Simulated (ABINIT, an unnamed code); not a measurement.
Be3N2 (P6_3/mmc), treated twice.

Symmetry: P6_3/mmc, No. 194, hexagonal system. The conventional cell has a = 2.842 Å, b = 2.842 Å, c = 9.747 Å, α = 90.00°, β = 90.00°, γ = 120.00°. Nearest to Be lie 4 N at 1.67 to 1.81 Å. Nearest to Be lie 3 N at 1.64 Å. Nearest to N lie 6 Be at 1.81 Å. Nearest to N lie 5 Be at 1.64 to 1.67 Å. Farther neighbours and most contacts between anions are not listed.

```cif
data_structure
_symmetry_space_group_name_H-M 'P 1'
_symmetry_Int_Tables_number 1
_cell_length_a 2.8417
_cell_length_b 2.8417
_cell_length_c 9.7468
_cell_angle_alpha 90.000
_cell_angle_beta 90.000
_cell_angle_gamma 120.000
_cell_volume 68.16
loop_
_atom_site_label
_atom_site_type_symbol
_atom_site_fract_x
_atom_site_fract_y
_atom_site_fract_z
_atom_site_occupancy
Be1 Be 0.33333 0.66667 0.07849 1
Be2 Be 0.66667 0.33333 0.57849 1
Be3 Be 0.66667 0.33333 0.92151 1
Be4 Be 0.33333 0.66667 0.42151 1
Be5 Be 0.00000 0.00000 0.25000 1
Be6 Be 0.00000 0.00000 0.75000 1
N7 N 0.00000 0.00000 0.00000 1
N8 N 0.00000 0.00000 0.50000 1
N9 N 0.33333 0.66667 0.25000 1
N10 N 0.66667 0.33333 0.75000 1
```

The cell and positions are those that the Materials Project relaxed with its own functionals (PBE, PBE+U or r2SCAN), kept fixed.

The first (ABINIT, G0W0 on PBEsol, norm-conserving files, 3×3×1 mesh, 104 bands, screening to 141.5 eV, Godby-Needs plasmon pole) moved the gap on the mesh from 4.58 eV to 6.08 eV.

Q: What gap does the second give (unnamed code, G0W0 on PBEsol, PAW, 3×3×1 mesh, 98 bands, screening to 141.5 eV, contour deformation)?

6.01 eV, that is −0.07 eV from the first. The starting gaps already differ by −0.06 eV, and the corrections by −0.01 eV.

In the G0W0 run levels were corrected at 2 k points alone, so a gap called «on the mesh» is the least over those, and an edge elsewhere would be missed.

A denser mesh or path gives a starting gap of 3.25 eV: the GW mesh misses a band edge, so its gaps are not the fundamental one.

Measured cost of this study's runs, whether or not they are used above (PBEsol, Be3N2, 10 atoms), on shared hosts:

| program | run | k-mesh | cutoff | bands | empty bands | screening cutoff | frequencies | hardware | wall time |
| --- | --- | --- | --- | --- | --- | --- | --- | --- | --- |
| unnamed code | G0W0 | 3×3×1 | 420 eV | – | 82 | 141.5 eV | contour deformation | 4 threads of Intel Xeon Platinum 8375C at 2.90GHz (Ice Lake) | 1.8 s |

Each time is that of one step. Some steps read the files of earlier runs, which need not all be listed here.

[Paths, hosts, dates, memory and timing lines, banners, echoed tables and standing remarks are left out of the program output.]

[Logs are printed without paths, hosts, clocks, repeated set-up lines and the standing remarks that a program may print on its own settings, such as how far it seeks lower states.]

[Runs of the session that timed out or met a known fault of the program may be left out.]

[Hosts, paths, dates, database ids (printed as entryN), source tags and the programs' standing remarks are cut or masked in the printed files.]

[G0W0 gaps are taken among the corrected bands and points alone; a level outside them can change the order at an edge.]

[Where the unnamed code stands beside ABINIT at settings called matched, ABINIT's density can come from a denser mesh and the files from another edition; pairs whose starting gaps differed by over 0.03 eV were left out, so agreement reads better than it is.]
